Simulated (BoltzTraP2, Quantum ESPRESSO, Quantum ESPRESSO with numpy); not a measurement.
# Strain and the band edges of C (Diamond), part 2 of 2

Aim: how do the band edges of C (Diamond) move and split under small strains?

Quantum ESPRESSO 7.5; DFT PBE, scalar-relativistic, plane waves, PseudoDojo norm-conserving pseudopotentials.

So far. Step 6 (Ground state of the strained cell: uniform, -1 %): The run ends at a pressure of 15.88 GPa. Step 8 (Ground state of the strained cell: along z, +1 %): The run ends at a pressure of -2.44 GPa.

**10. Ground state of the strained cell: along z, -1 %**

The opposite sign, so that central differences cancel the even orders.

The cell differs from the one that the last finished run ended in (a 2.535 → 2.509 Å, b 2.535 → 2.509 Å, α 60.2 → 59.8°, β 60.2 → 59.8°, γ 59.7 → 60.3°).

File scf.in:

```
 &control
    calculation='scf',
    prefix='x',
    outdir='./tmp',
    pseudo_dir='./pseudo',
    tprnfor=.true.,
    tstress=.true.,
 /
 &system
    ibrav=0,
    nat=2,
    ntyp=1,
    ecutwfc=82.0,
    occupations='fixed',
    nbnd=6,
 /
 &electrons
    conv_thr=1.0d-10,
    mixing_beta=0.7,
    electron_maxstep=100,
 /
ATOMIC_SPECIES
 C      12.0110  C.upf
CELL_PARAMETERS angstrom
     0.000000000    1.783370000    1.765536300
     1.783370000    0.000000000    1.765536300
     1.783370000    1.783370000    0.000000000
ATOMIC_POSITIONS crystal
 C      0.500000000   0.500000000   0.500000000
 C      0.750000000   0.750000000   0.750000000
K_POINTS automatic
 8 8 8 0 0 0
```

Run with:

```
OMP_NUM_THREADS=1 mpirun -n 8 pw.x -nk 8 -in scf.in > scf.out
```

Output:

```text
[banner, memory and clock lines left out]
Program PWSCF v.7.5

     Message from routine setup:
     using ibrav=0 with symmetry is DISCOURAGED, use correct ibrav instead

     G-vector sticks info

     bravais-lattice index     =            0
     lattice parameter (alat)  =       4.7422  a.u.
     unit-cell volume          =      75.7855 (a.u.)^3
     number of atoms/cell      =            2
     number of atomic types    =            1
     number of electrons       =         8.00
[...]
atom    2 type  1   force =    -0.00000000    0.00000000   -0.00000000

     Total force =     0.000000     Total SCF correction =     0.000000

     Computing stress (Cartesian axis) and pressure

          total   stress  (Ry/bohr**3)                   (kbar)     P=       63.60
[...]
0.00000000   0.00021995  -0.00000000            0.00       32.36       -0.00
   0.00000000   0.00000000   0.00085709            0.00        0.00      126.08

     XML data file, charge density, pseudopotentials, collected wavefunctions
[key lines of the parts left out:]
!    total energy              =     -24.07530423 Ry
convergence has been achieved in   8 iterations
```

Run time: 1.3 s. Hardware: 8 MPI ranks of Arm Neoverse V2, shared host; peak memory 0.22 GiB.

The run ends at a pressure of 6.36 GPa.

**11. Strained cell: along z, -1 %**

File bands.in:

```
 &control
  verbosity = 'high'
    calculation='bands',
    prefix='x',
    outdir='./tmp',
    pseudo_dir='./pseudo',
 /
 &system
  nbnd = 12
    ibrav=0,
    nat=2,
    ntyp=1,
    ecutwfc=82.0,
    occupations='fixed',
 /
 &electrons
  diago_full_acc = .true.
  diago_thr_init = 1.0d-9
    conv_thr=1.0d-10,
    mixing_beta=0.7,
    electron_maxstep=100,
 /
ATOMIC_SPECIES
 C      12.0110  C.upf
CELL_PARAMETERS angstrom
     0.000000000    1.783370000    1.765536300
     1.783370000    0.000000000    1.765536300
     1.783370000    1.783370000    0.000000000
ATOMIC_POSITIONS crystal
 C      0.500000000   0.500000000   0.500000000
 C      0.750000000   0.750000000   0.750000000
K_POINTS crystal
 4
   0.000000000  0.361703862  0.361703862 1
   0.361703862  0.000000000  0.361703862 1
   0.361703862  0.361703862  0.000000000 1
   0.000000000  0.000000000  0.000000000 1
```

Run with:

```
OMP_NUM_THREADS=1 mpirun -n 8 pw.x -nk 8 -in bands.in > bands.out
```

Output:

```text
[banner, memory and clock lines left out]
Program PWSCF v.7.5

     Atomic positions and unit cell read from directory:
     ./tmp/x.save/

     Message from routine setup:
     using ibrav=0 with symmetry is DISCOURAGED, use correct ibrav instead

     Message from routine divide_et_impera:
     suboptimal parallelization: some nodes have no k-points

     G-vector sticks info

     bravais-lattice index     =            0
     lattice parameter (alat)  =       4.7422  a.u.
     unit-cell volume          =      75.7855 (a.u.)^3
     number of atoms/cell      =            2
[...]
-3.3685   5.2977   7.8895   7.9155  17.8304  20.7362  28.3320  28.6102
    35.4076  37.0342  46.7697  48.1831

          k = 0.0000 0.5090 0.0000 (   958 PWs)   bands (ev):

    -3.3685   5.2977   7.8895   7.9155  17.8304  20.7362  28.3320  28.6102
    35.4076  37.0342  46.7697  48.1831

          k =-0.0000 0.0000 0.5141 (   950 PWs)   bands (ev):

    -3.2760   5.4961   7.7646   7.7646  17.5890  20.5716  28.5082  28.5082
    35.5918  37.2012  46.5010  48.0863

          k = 0.0000 0.0000 0.0000 (   941 PWs)   bands (ev):

    -8.0833  13.4913  13.4913  13.6429  19.1111  19.2375  19.2375  27.1008
    32.9681  40.2503  40.7668  41.1036

     XML data file, pseudopotentials, collected wavefunctions
```

Run time: 0.74 s. Hardware: 8 MPI ranks; peak memory 0.22 GiB.

From the highest filled level of the list; bands 1 to 4 are filled. Levels at the listed points:

| k1 | k2 | k3 | band 2 (eV) | band 3 (eV) | band 4 (eV) | band 5 (eV) | band 6 (eV) | band 7 (eV) |
| --- | --- | --- | --- | --- | --- | --- | --- | --- |
| 0 | 0.3617 | 0.3617 | -8.345 | -5.753 | -5.727 | 4.188 | 7.093 | 14.69 |
| 0.3617 | 0 | 0.3617 | -8.345 | -5.753 | -5.727 | 4.188 | 7.093 | 14.69 |
| 0.3617 | 0.3617 | 0 | -8.147 | -5.878 | -5.878 | 3.946 | 6.929 | 14.87 |
| 0 | 0 | 0 | -0.1516 | -0.1516 | 0 | 5.468 | 5.595 | 5.595 |

**12. Ground state of the strained cell: shear along [111], +1 %**

A shear along [111] gives the trigonal potential and C44. The ions follow it, since the sublattices can shift against each other.

The cell differs from the one that the last finished run ended in (a 2.509 → 2.548 Å, b 2.509 → 2.548 Å, c 2.522 → 2.548 Å, α 59.8 → 58.7°, β 59.8 → 58.7°, γ 60.3 → 58.7°).

File relax.in:

```
 &control
    calculation='relax',
    prefix='x',
    outdir='./tmp',
    pseudo_dir='./pseudo',
    tprnfor=.true.,
    tstress=.true.,
    forc_conv_thr=2.0d-05,
    etot_conv_thr=1.0d-07,
    nstep=40,
 /
 &system
    ibrav=0,
    nat=2,
    ntyp=1,
    ecutwfc=82.0,
    occupations='fixed',
    nbnd=6,
 /
 &electrons
    conv_thr=1.0d-10,
    mixing_beta=0.7,
    electron_maxstep=100,
 /
 &ions
 /
ATOMIC_SPECIES
 C      12.0110  C.upf
CELL_PARAMETERS angstrom
     0.035667400    1.801203700    1.801203700
     1.801203700    0.035667400    1.801203700
     1.801203700    1.801203700    0.035667400
ATOMIC_POSITIONS crystal
 C      0.500000000   0.500000000   0.500000000
 C      0.750000000   0.750000000   0.750000000
K_POINTS automatic
 8 8 8 0 0 0
```

Run with:

```
OMP_NUM_THREADS=1 mpirun -n 8 pw.x -nk 8 -in relax.in > relax.out
```

Output:

```text
[banner, memory and clock lines left out]
Program PWSCF v.7.5

     Message from routine setup:
     using ibrav=0 with symmetry is DISCOURAGED, use correct ibrav instead

     G-vector sticks info

     bravais-lattice index     =            0
     lattice parameter (alat)  =       4.8141  a.u.
     unit-cell volume          =      76.5282 (a.u.)^3
     number of atoms/cell      =            2
     number of atomic types    =            1
     number of electrons       =         8.00
[...]
Gradient error          =      8.2E-07 Ry/Bohr

     bfgs converged in   4 scf cycles and   3 bfgs steps
     (criteria: energy <  1.0E-07 Ry, force <  2.0E-05 Ry/Bohr)

     End of BFGS Geometry Optimization

     Final energy             =     -24.0739515605 Ry

     File ./tmp/x.bfgs deleted, as requested
Begin final coordinates

ATOMIC_POSITIONS (crystal)
C                0.5001215661        0.5001215661        0.5001215661
C                0.7498784339        0.7498784339        0.7498784339
End final coordinates

     XML data file, charge density, pseudopotentials, collected wavefunctions
[key lines of the parts left out:]
!    total energy              =     -24.07395156 Ry
convergence has been achieved in   2 iterations
```

Run time: 2.3 s. Hardware: 8 MPI ranks; peak memory 0.22 GiB.

**13. Strained cell: shear along [111], +1 %**

bands.in, as its differences from that of step 11:

```diff
@@ -22,11 +22,11 @@
  /
-ATOMIC_SPECIES
+ ATOMIC_SPECIES
  C      12.0110  C.upf
 CELL_PARAMETERS angstrom
-     0.000000000    1.783370000    1.765536300
-     1.783370000    0.000000000    1.765536300
-     1.783370000    1.783370000    0.000000000
+     0.035667400    1.801203700    1.801203700
+     1.801203700    0.035667400    1.801203700
+     1.801203700    1.801203700    0.035667400
 ATOMIC_POSITIONS crystal
- C      0.500000000   0.500000000   0.500000000
- C      0.750000000   0.750000000   0.750000000
+ C      0.500121566   0.500121566   0.500121566
+ C      0.749878434   0.749878434   0.749878434
 K_POINTS crystal
```

Run with:

```
OMP_NUM_THREADS=1 mpirun -n 8 pw.x -nk 8 -in bands.in > bands.out
```

Output:

```text
[banner, memory and clock lines left out]
Program PWSCF v.7.5

     Atomic positions and unit cell read from directory:
     ./tmp/x.save/

     Message from routine setup:
     using ibrav=0 with symmetry is DISCOURAGED, use correct ibrav instead

     Message from routine divide_et_impera:
     suboptimal parallelization: some nodes have no k-points

     G-vector sticks info

     bravais-lattice index     =            0
     lattice parameter (alat)  =       4.8141  a.u.
     unit-cell volume          =      76.5282 (a.u.)^3
     number of atoms/cell      =            2
[...]
-3.4203   5.2164   7.5477   7.9279  17.5126  20.5244  28.1190  28.1896
    35.1161  36.8018  46.3198  47.7120

          k =-0.0051 0.5168-0.0051 (   968 PWs)   bands (ev):

    -3.4203   5.2164   7.5477   7.9279  17.5126  20.5244  28.1190  28.1896
    35.1161  36.8018  46.3198  47.7120

          k =-0.0051-0.0051 0.5168 (   968 PWs)   bands (ev):

    -3.4203   5.2164   7.5477   7.9279  17.5126  20.5244  28.1190  28.1896
    35.1161  36.8018  46.3198  47.7120

          k = 0.0000 0.0000 0.0000 (   947 PWs)   bands (ev):

    -8.1324  13.3061  13.3891  13.3891  18.3560  19.2817  19.2817  26.7789
    32.6864  40.2447  40.2447  40.6554

     XML data file, pseudopotentials, collected wavefunctions
```

Run time: 0.75 s. Hardware: 8 MPI ranks; peak memory 0.22 GiB; 5.2 s of CPU time.

From the highest filled level of the list; bands 1 to 4 are filled. Levels at the listed points:

| k1 | k2 | k3 | band 2 (eV) | band 3 (eV) | band 4 (eV) | band 5 (eV) | band 6 (eV) | band 7 (eV) |
| --- | --- | --- | --- | --- | --- | --- | --- | --- |
| 0 | 0.3617 | 0.3617 | -8.173 | -5.841 | -5.461 | 4.123 | 7.135 | 14.73 |
| 0.3617 | 0 | 0.3617 | -8.173 | -5.841 | -5.461 | 4.123 | 7.135 | 14.73 |
| 0.3617 | 0.3617 | 0 | -8.173 | -5.841 | -5.461 | 4.123 | 7.135 | 14.73 |
| 0 | 0 | 0 | -0.083 | 0 | 0 | 4.967 | 5.893 | 5.893 |

**14. Ground state of the strained cell: shear along [111], -1 %**

The opposite sign, so that central differences cancel the even orders.

The cell differs from the one that the last finished run ended in (a 2.548 → 2.497 Å, b 2.548 → 2.497 Å, c 2.548 → 2.497 Å, α 58.7 → 61.3°, β 58.7 → 61.3°, γ 58.7 → 61.3°).

relax.in, as its differences from that of step 12:

```diff
@@ -29,5 +29,5 @@
 CELL_PARAMETERS angstrom
-     0.035667400    1.801203700    1.801203700
-     1.801203700    0.035667400    1.801203700
-     1.801203700    1.801203700    0.035667400
+    -0.035667400    1.765536300    1.765536300
+     1.765536300   -0.035667400    1.765536300
+     1.765536300    1.765536300   -0.035667400
 ATOMIC_POSITIONS crystal
```

Run with:

```
OMP_NUM_THREADS=1 mpirun -n 8 pw.x -nk 8 -in relax.in > relax.out
```

Output:

```text
[banner, memory and clock lines left out]
Program PWSCF v.7.5

     Message from routine setup:
     using ibrav=0 with symmetry is DISCOURAGED, use correct ibrav instead

     G-vector sticks info

     bravais-lattice index     =            0
     lattice parameter (alat)  =       4.7188  a.u.
     unit-cell volume          =      76.5279 (a.u.)^3
     number of atoms/cell      =            2
     number of atomic types    =            1
     number of electrons       =         8.00
[...]
Gradient error          =      1.0E-05 Ry/Bohr

     bfgs converged in   4 scf cycles and   3 bfgs steps
     (criteria: energy <  1.0E-07 Ry, force <  2.0E-05 Ry/Bohr)

     End of BFGS Geometry Optimization

     Final energy             =     -24.0738915243 Ry

     File ./tmp/x.bfgs deleted, as requested
Begin final coordinates

ATOMIC_POSITIONS (crystal)
C                0.4996734756        0.4996734756        0.4996734756
C                0.7503265244        0.7503265244        0.7503265244
End final coordinates

     XML data file, charge density, pseudopotentials, collected wavefunctions
[key lines of the parts left out:]
!    total energy              =     -24.07389152 Ry
convergence has been achieved in   3 iterations
```

Run time: 2.4 s. Hardware: 8 MPI ranks; peak memory 0.22 GiB; 18 s of CPU time.

**15. Strained cell: shear along [111], -1 %**

bands.in, as its differences from that of step 13:

```diff
@@ -25,8 +25,8 @@
 CELL_PARAMETERS angstrom
-     0.035667400    1.801203700    1.801203700
-     1.801203700    0.035667400    1.801203700
-     1.801203700    1.801203700    0.035667400
+    -0.035667400    1.765536300    1.765536300
+     1.765536300   -0.035667400    1.765536300
+     1.765536300    1.765536300   -0.035667400
 ATOMIC_POSITIONS crystal
- C      0.500121566   0.500121566   0.500121566
- C      0.749878434   0.749878434   0.749878434
+ C      0.499673476   0.499673476   0.499673476
+ C      0.750326524   0.750326524   0.750326524
 K_POINTS crystal
```

Run with:

```
OMP_NUM_THREADS=1 mpirun -n 8 pw.x -nk 8 -in bands.in > bands.out
```

Output:

```text
[banner, memory and clock lines left out]
Program PWSCF v.7.5

     Atomic positions and unit cell read from directory:
     ./tmp/x.save/

     Message from routine setup:
     using ibrav=0 with symmetry is DISCOURAGED, use correct ibrav instead

     Message from routine divide_et_impera:
     suboptimal parallelization: some nodes have no k-points

     G-vector sticks info

     bravais-lattice index     =            0
     lattice parameter (alat)  =       4.7188  a.u.
     unit-cell volume          =      76.5279 (a.u.)^3
     number of atoms/cell      =            2
[...]
-3.4192   5.2190   7.5286   7.9471  17.5079  20.5300  28.1254  28.1831
    35.1050  36.8083  46.3087  47.7473

          k = 0.0051 0.5066 0.0051 (   968 PWs)   bands (ev):

    -3.4192   5.2190   7.5286   7.9471  17.5079  20.5300  28.1254  28.1831
    35.1050  36.8083  46.3087  47.7473

          k = 0.0051 0.0051 0.5066 (   968 PWs)   bands (ev):

    -3.4192   5.2190   7.5286   7.9471  17.5079  20.5300  28.1254  28.1831
    35.1050  36.8083  46.3087  47.7473

          k = 0.0000 0.0000 0.0000 (   947 PWs)   bands (ev):

    -8.1317  13.3356  13.3356  13.4137  18.7175  18.7175  19.4752  26.7890
    32.6870  40.2449  40.2449  40.8296

     XML data file, pseudopotentials, collected wavefunctions
```

Run time: 0.75 s. Hardware: 8 MPI ranks; peak memory 0.22 GiB.

From the highest filled level of the list; bands 1 to 4 are filled. Levels at the listed points:

| k1 | k2 | k3 | band 2 (eV) | band 3 (eV) | band 4 (eV) | band 5 (eV) | band 6 (eV) | band 7 (eV) |
| --- | --- | --- | --- | --- | --- | --- | --- | --- |
| 0 | 0.3617 | 0.3617 | -8.195 | -5.885 | -5.467 | 4.094 | 7.116 | 14.71 |
| 0.3617 | 0 | 0.3617 | -8.195 | -5.885 | -5.467 | 4.094 | 7.116 | 14.71 |
| 0.3617 | 0.3617 | 0 | -8.195 | -5.885 | -5.467 | 4.094 | 7.116 | 14.71 |
| 0 | 0 | 0 | -0.0781 | -0.0781 | 0 | 5.304 | 5.304 | 6.061 |

**16. Deformation potentials**

Levels of different cells share no zero. Differences between bands need none; single edges are taken against the potential at the nuclei.

This step: DFT PBE, scalar-relativistic, plane waves, PseudoDojo norm-conserving pseudopotentials (Quantum ESPRESSO with numpy post-processing).

This step gave:

- bulk modulus: 440.9 GPa
- conduction volume potential: -1.129 eV, from the electrostatic potential at the nuclei
- valence volume potential: 1.202 eV, from the electrostatic potential at the nuclei
- C11: 1062 GPa
- C12: 129.5 GPa
- C44: 565.2 GPa
- shear deformation potential b: -5.046 eV (Bir-Pikus, valence band at Γ)
- shear deformation potential d: -1.55 eV (Bir-Pikus, valence band at Γ)
- Ξu of the Δ valleys: 23.80 eV, Herring-Vogt Xi_u of that conduction valley
- effective acoustic potentials: 14.68, 7.7 eV, electrons and holes, as the scattering model takes them: the volume part, with a shear part where a uniaxial potential or b and d were obtained; below cubic symmetry the r.m.s. over the strain directions that were run, each counted once
- volume deformation potential of the gap: -2.331 eV, dE_gap/dlnV
- pressure coefficient of the gap: 5.3 meV/GPa

Central differences at +-0.01; hydro per unit volume strain; trig: xy = yz = xz; mean over a degenerate set; potential at the nuclei: smooth potential under a Gaussian of 0.2 Å, mean over atoms; neither reference gives absolute potentials. Deformation, by row:

| strain | band | point | kx (Å⁻¹) | ky (Å⁻¹) | kz (Å⁻¹) | dE/d(strain), from the electrostatic potential at the nuclei (eV) | the same from the deepest semicore band (eV) | lowest branch less the mean (eV) | highest branch less the mean (eV) |
| --- | --- | --- | --- | --- | --- | --- | --- | --- | --- |
| hydro | conduction | Γ-X 0.72 | 1.274 | 0 | 0 | -1.129 | - | - | - |
| hydro | valence | Γ | 0 | 0 | 0 | 1.202 | - | 0 | 0 |
| zz | conduction | Γ-X 0.72 | 1.274 | 0 | 0 | -9.062 | - | - | - |
| zz | conduction | Γ-X 0.72 | 0 | 0 | 1.274 | 14.73 | - | - | - |
| zz | valence | Γ | 0 | 0 | 0 | 1.202 | - | -10.09 | 5.046 |
| trig | conduction | Γ-X 0.72 | 1.274 | 0 | 0 | 0.247 | - | - | - |
| trig | valence | Γ | 0 | 0 | 0 | 0 | - | -5.371 | 2.685 |

One per cent more volume, by uniform scaling, moves the gap of 4.18 eV by -23 meV.

**17. What came out**

```yaml
bulk_modulus: 440.9 GPa
conduction_volume_potential: -1.129 eV, from the electrostatic potential at the nuclei
valence_volume_potential: 1.202 eV, from the electrostatic potential at the nuclei
c11: 1062 GPa
c12: 129.5 GPa
c44: 565.2 GPa
shear_deformation_potential_b: -5.046 eV (Bir-Pikus, valence band at Γ)
shear_deformation_potential_d: -1.55 eV (Bir-Pikus, valence band at Γ)
u_of_the_delta_valleys: 23.80 eV, Herring-Vogt Xi_u of that conduction valley
effective_acoustic_potentials: 14.68, 7.7 eV, electrons and holes, as the scattering model takes them: the volume part, with a shear part where a uniaxial potential or b and d were obtained; below cubic symmetry the r.m.s. over the strain directions that were run, each counted once
volume_deformation_potential_of_the_gap: -2.331 eV, dE_gap/dlnV
pressure_coefficient_of_the_gap: 5.3 meV/GPa
```

In words: The gap changes by -2.33 eV per unit of uniform volume strain, and by 5 meV per GPa of hydrostatic pressure. Uniform shrinking of the cell opens the gap. A stretch along a cube axis splits the equivalent conduction valleys, which repopulates them and changes the conductivity mass. Differences between bands need no reference. Shifts of a single edge depend on the reference, and the one used here is not absolute. Without spin–orbit coupling the valence top is threefold; the coupling would split off one band and change the heavy-hole masses.

[Launcher and loader lines and one remark on files are left out of these logs.]

[Logs are printed without paths, hosts, clocks, repeated set-up lines and the standing remarks that a program may print on its own settings, such as how far it seeks lower states.]

[Hosts, paths, dates, database ids (printed as entryN), source tags and the programs' standing remarks are cut or masked in the printed files.]
